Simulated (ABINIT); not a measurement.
# NaH (Fm-3m): how ε∞ follows the gap

The empty bands of NaH (Fm-3m) are shifted up rigidly by Δ, and ε∞ is computed for each shift.

Symmetry: Fm-3m, No. 225, cubic system. The conventional cell has a = 4.880 Å, b = 4.880 Å, c = 4.880 Å, α = 90.00°, β = 90.00°, γ = 90.00°. Na on site a is surrounded by 6 H at 2.44 Å. Around H on site b lie 6 Na at 2.44 Å.

Method: ABINIT 10.8.3, PBE, independent particles, k-mesh 12×12×12, Lorentzian half width 0.04 eV.

Launch of the response step: `optic optic.abi`. The series took 23 s in all, its band step included, on 4 threads of Arm Neoverse V2 (shared host).

| Δ (eV) | ε∞ |
| --- | --- |
| 0.00 | 3.127 |
| 0.40 | 2.993 |
| 0.80 | 2.875 |
| 1.20 | 2.772 |
| 1.60 | ? |
| 2.00 | 2.596 |

With one effective transition at E₀ and fixed dipole strength, ε∞ − 1 = A/(E₀ + Δ), so 1/(ε∞ − 1) is linear in Δ.

Working, on the rows shown:

| x = Δ (eV) | y = 1/(ε∞ − 1) |
| --- | --- |
| 0 | 0.470146 |
| 0.4 | 0.501756 |
| 0.8 | 0.533333 |
| 1.2 | 0.564334 |
| 2 | 0.626566 |

Means: x̄ = 0.88, ȳ = 0.53923. Σ(x − x̄)(y − ȳ) = 0.1851, Σ(x − x̄)² = 2.368. Slope = 0.1851 / 2.368 = 0.07817; intercept = ȳ − slope · x̄ = 0.47044. Turned back into ε∞, the line misses the rows shown by at most 0.0013.

Problem. Fill in the last column of the withheld row.

Solution. At x = 1.6 the line gives y = 0.59551, that is 2.679. The run gave 2.679, so the interpolation holds to the digits printed.

Refitted with all rows, the slope is 0.07819 and the intercept 0.47043. These give E₀ = intercept/slope = 6.0 eV. Over the first step ε∞ falls by 11 % per eV. Excitons are left out and so are local fields; PBE gaps are as a rule too small. The values come from a sum over the points of one k-mesh and carry its error, which grows as the direct gap shrinks.
